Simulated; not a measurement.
# GaN (F-43m): the host for defect calculations, part 2 of 2

Aim: the runs on the perfect crystal GaN (F-43m) that a defect calculation needs first.

Plane-wave PAW DFT, r2SCAN; relaxation of the host's cell and atoms; PAW set soft_1 (the session's first sound run).

So far. Step 3 (Dielectric tensors of the host): The electronic dielectric tensor is isotropic, 6.00. The static dielectric tensor is isotropic, 10.56.

## (5) Defect free supercell at the zone centre

Level of this step: plane-wave PAW DFT, r2SCAN; single point of the defect-free host, a test of the k-point sampling; PAW set soft_1.

The supercell is run at the zone centre, to see how far that sampling misses the dense mesh.

System of this step: GaN (F-43m). The cell holds 54 atoms: 27 Ga and 27 N. Its edges and angles: a = 9.542 Å, b = 9.542 Å, c = 9.542 Å, α = 60.0°, β = 60.0°, γ = 60.0°.

pristine.sampling_gamma/input.yaml

```yaml
crystal:
  lattice:
    - [0.0, 6.7472908487, 6.7472908487]
    - [6.7472908487, 0.0, 6.7472908487]
    - [6.7472908487, 6.7472908487, 0.0]
  atoms:
    - { symbol: Ga, position: [0.0, 0.0, 0.0] }
    - { symbol: "N", position: [0.0833333333, 0.0833333333, 0.0833333333] }
    - { symbol: Ga, position: [0.0, 0.0, 0.3333333333] }
    - { symbol: "N", position: [0.0833333333, 0.0833333333, 0.4166666667] }
    - { symbol: Ga, position: [0.0, 0.0, 0.6666666667] }
    - { symbol: "N", position: [0.0833333333, 0.0833333333, 0.75] }
    - { symbol: Ga, position: [0.0, 0.3333333333, 0.0] }
    - { symbol: "N", position: [0.0833333333, 0.4166666667, 0.0833333333] }
    - { symbol: Ga, position: [0.0, 0.3333333333, 0.3333333333] }
    - { symbol: "N", position: [0.0833333333, 0.4166666667, 0.4166666667] }
    - { symbol: Ga, position: [0.0, 0.3333333333, 0.6666666667] }
    - { symbol: "N", position: [0.0833333333, 0.4166666667, 0.75] }
    - { symbol: Ga, position: [0.0, 0.6666666667, 0.0] }
    - { symbol: "N", position: [0.0833333333, 0.75, 0.0833333333] }
    - { symbol: Ga, position: [0.0, 0.6666666667, 0.3333333333] }
    - { symbol: "N", position: [0.0833333333, 0.75, 0.4166666667] }
    - { symbol: Ga, position: [0.0, 0.6666666667, 0.6666666667] }
    - { symbol: "N", position: [0.0833333333, 0.75, 0.75] }
    - { symbol: Ga, position: [0.3333333333, 0.0, 0.0] }
    - { symbol: "N", position: [0.4166666667, 0.0833333333, 0.0833333333] }
    - { symbol: Ga, position: [0.3333333333, 0.0, 0.3333333333] }
    - { symbol: "N", position: [0.4166666667, 0.0833333333, 0.4166666667] }
    - { symbol: Ga, position: [0.3333333333, 0.0, 0.6666666667] }
    - { symbol: "N", position: [0.4166666667, 0.0833333333, 0.75] }
    - { symbol: Ga, position: [0.3333333333, 0.3333333333, 0.0] }
    - { symbol: "N", position: [0.4166666667, 0.4166666667, 0.0833333333] }
    - { symbol: Ga, position: [0.3333333333, 0.3333333333, 0.3333333333] }
    - { symbol: "N", position: [0.4166666667, 0.4166666667, 0.4166666667] }
    - { symbol: Ga, position: [0.3333333333, 0.3333333333, 0.6666666667] }
    - { symbol: "N", position: [0.4166666667, 0.4166666667, 0.75] }
    - { symbol: Ga, position: [0.3333333333, 0.6666666667, 0.0] }
    - { symbol: "N", position: [0.4166666667, 0.75, 0.0833333333] }
    - { symbol: Ga, position: [0.3333333333, 0.6666666667, 0.3333333333] }
    - { symbol: "N", position: [0.4166666667, 0.75, 0.4166666667] }
    - { symbol: Ga, position: [0.3333333333, 0.6666666667, 0.6666666667] }
    - { symbol: "N", position: [0.4166666667, 0.75, 0.75] }
    - { symbol: Ga, position: [0.6666666667, 0.0, 0.0] }
    - { symbol: "N", position: [0.75, 0.0833333333, 0.0833333333] }
    - { symbol: Ga, position: [0.6666666667, 0.0, 0.3333333333] }
    - { symbol: "N", position: [0.75, 0.0833333333, 0.4166666667] }
    - { symbol: Ga, position: [0.6666666667, 0.0, 0.6666666667] }
    - { symbol: "N", position: [0.75, 0.0833333333, 0.75] }
    - { symbol: Ga, position: [0.6666666667, 0.3333333333, 0.0] }
    - { symbol: "N", position: [0.75, 0.4166666667, 0.0833333333] }
    - { symbol: Ga, position: [0.6666666667, 0.3333333333, 0.3333333333] }
    - { symbol: "N", position: [0.75, 0.4166666667, 0.4166666667] }
    - { symbol: Ga, position: [0.6666666667, 0.3333333333, 0.6666666667] }
    - { symbol: "N", position: [0.75, 0.4166666667, 0.75] }
    - { symbol: Ga, position: [0.6666666667, 0.6666666667, 0.0] }
    - { symbol: "N", position: [0.75, 0.75, 0.0833333333] }
    - { symbol: Ga, position: [0.6666666667, 0.6666666667, 0.3333333333] }
    - { symbol: "N", position: [0.75, 0.75, 0.4166666667] }
    - { symbol: Ga, position: [0.6666666667, 0.6666666667, 0.6666666667] }
    - { symbol: "N", position: [0.75, 0.75, 0.75] }
basis:
  ecutwfc: 500
  xc_grid: 2
hamiltonian:
  xc: r2scan
  pseudopotentials: { kind: paw, paw: { folder: soft_1 } }
kpoints:
  mp_grid: { grid: [1, 1, 1] }
scf:
  occupations: { method: fermi_dirac, width: 0.01 }
  max_iter: 100
  lower_state_search: "off"
checkpoint:
  write: "../pristine.sampling_gamma.run"
  compress: false
  write_wavefunctions: false
  write_every: 100000
```

Started as:

```bash
> dft run input.yaml --threads 32 --pin off --max-ram 84787MiB --backend cuda --events-out ev --progress --plain --runs-dir out --max-vram 78GiB
```

Numbers of over 12 decimals in the logs are rounded to 6 here.

Log:

```text
[...]
GPU FFT provider: cuFFT
GPU libraries: cuBLAS 13.8.1, cuFFT 12.4.0, cuSOLVER 12.3.2
[...]
Crystal: 54 atoms, lattice volume = 614.353 Å³
Basis set: ecut = 500 eV, 15593 PW (Γ), exchange–correlation on 144×144×144 points (8 copies of the dense FFT grid, shifted against one another)
Bands: 297, of which v1, the nominal top of the filled ones, is band 243 counted from 1 (242 counted from 0)
Symmetry: 648 space group operations
[...]
k-points: 1
[...]
GPU buffer pool allocated for 373248 grid points (all kernels)
[...]
SCF iter   1: F=-112727.109717 eV  HF=-112769.737720 eV  |Δ(HF+E_count)|=         —  Δρ=1.21e-1  dr2=7.51e1  dr2_τ=8.78e0  Hψ=867
[...]
SCF iter   3: F=-112754.321215 eV  HF=-112754.503874 eV  |Δ(HF+E_count)|=    1.15e0  Δρ=1.87e-2  dr2=1.61e0  dr2_τ=1.01e-1  Hψ=342
automatic band count: iteration 3 solves 281 bands in place of 297: the levels show a gap, and the empty bands left out lie too high to hold charge; the band table lists the bands solved (type scf.n_extra_bands for more)
SCF iter   4: F=-112754.480083 eV  HF=-112754.457390 eV  |Δ(HF+E_count)|=   4.65e-2  Δρ=3.60e-3  dr2=4.91e-2  dr2_τ=2.58e-3  Hψ=342
[...]
SCF iter   9: F=-112754.489043 eV  HF=-112754.489043 eV  |Δ(HF+E_count)|=   1.21e-6  Δρ=3.75e-6  dr2=5.16e-8  dr2_τ=1.25e-9  Hψ=775
SCF 1 converged in 9 iterations: F = -112754.489043 eV  dr2 = 5.16e-8
[...]
SCF converged after 9 iterations
Free energy (F): -112754.489043 eV
[...]
Internal energy: -112754.489043 eV  (E = F + TS)
E sigma→0 (E₀):  -112754.489043 eV
Fermi energy:    10.656260 eV
[...]
```

The job ended after 1.4 s (1 × NVIDIA GB200 with 32 threads of Arm Neoverse V2, shared host; peak memory 1.1 GiB; 2.9 s of CPU time).

## (6) Defect free supercell at the quarter point

The supercell is run at one point off the zone centre, to see how far that sampling misses the dense mesh.

pristine.sampling_quarter/input.yaml, as its differences from pristine.sampling_gamma/input.yaml of step 5:

```diff
@@ -67,3 +67,3 @@
 kpoints:
-  mp_grid: { grid: [1, 1, 1] }
+  mp_grid: { grid: [1, 1, 1], shift: [0.25, 0.25, 0.25] }
 scf:
@@ -73,3 +73,3 @@
 checkpoint:
-  write: "../pristine.sampling_gamma.run"
+  write: "../pristine.sampling_quarter.run"
   compress: false
```

Log:

```text
[...]
GPU FFT provider: cuFFT
GPU libraries: cuBLAS 13.8.1, cuFFT 12.4.0, cuSOLVER 12.3.2
[...]
Crystal: 54 atoms, lattice volume = 614.353 Å³
Basis set: ecut = 500 eV, 15593 PW (Γ), exchange–correlation on 144×144×144 points (8 copies of the dense FFT grid, shifted against one another)
Bands: 297, of which v1, the nominal top of the filled ones, is band 243 counted from 1 (242 counted from 0)
Symmetry: 162 space group operations
k-points: 1
[...]
GPU buffer pool allocated for 373248 grid points (all kernels)
[...]
SCF iter   1: F=-112733.044734 eV  HF=-112772.471901 eV  |Δ(HF+E_count)|=         —  Δρ=1.18e-1  dr2=7.03e1  dr2_τ=8.19e0  Hψ=936
[...]
SCF iter   9: F=-112758.556231 eV  HF=-112758.556231 eV  |Δ(HF+E_count)|=   1.26e-6  Δρ=4.00e-6  dr2=6.50e-8  dr2_τ=1.48e-9  Hψ=814
SCF 1 converged in 9 iterations: F = -112758.556231 eV  dr2 = 6.50e-8
[...]
SCF converged after 9 iterations
Free energy (F): -112758.556231 eV
[...]
Internal energy: -112758.556231 eV  (E = F + TS)
E sigma→0 (E₀):  -112758.556231 eV
Fermi energy:    10.877720 eV
[...]
```

It took 1.8 s on 1 × NVIDIA GB200 with 32 threads; peak memory 1.4 GiB.

## (7) Summary of results

```
primitive cell vectors, lengths                                      : 3.181, 3.181, 3.181 Å
electronic dielectric constant                                       : 6.00
static dielectric constant                                           : 10.56
gap on the k-mesh of the response run (PBEsol)                       : 1.70 eV
energy an atom at the zone centre alone less that on the dense mesh  : 0.142 eV
energy an atom at one point at (¼, ¼, ¼) less that on the dense mesh : 0.067 eV
```

The k-mesh can miss the band edges, so this gap is an upper bound at this level. All at zero temperature.

[Logs are printed without paths, hosts, clocks, repeated set-up lines and the standing remarks that a program may print on its own settings, such as how far it seeks lower states.]

[Hosts, paths, dates, database ids (printed as entryN), source tags and the programs' standing remarks are cut or masked in the printed files.]

[Runs of the host that timed out are not shown.]

[For some hosts the program warned that the k-mesh of the response run may be too coarse for force constants and the static dielectric constant; such warnings are not always shown.]

[The program warned that the k-mesh of a response run behind this text may be too coarse: force constants, and the static dielectric constant and all else formed from them, are not shown converged.]
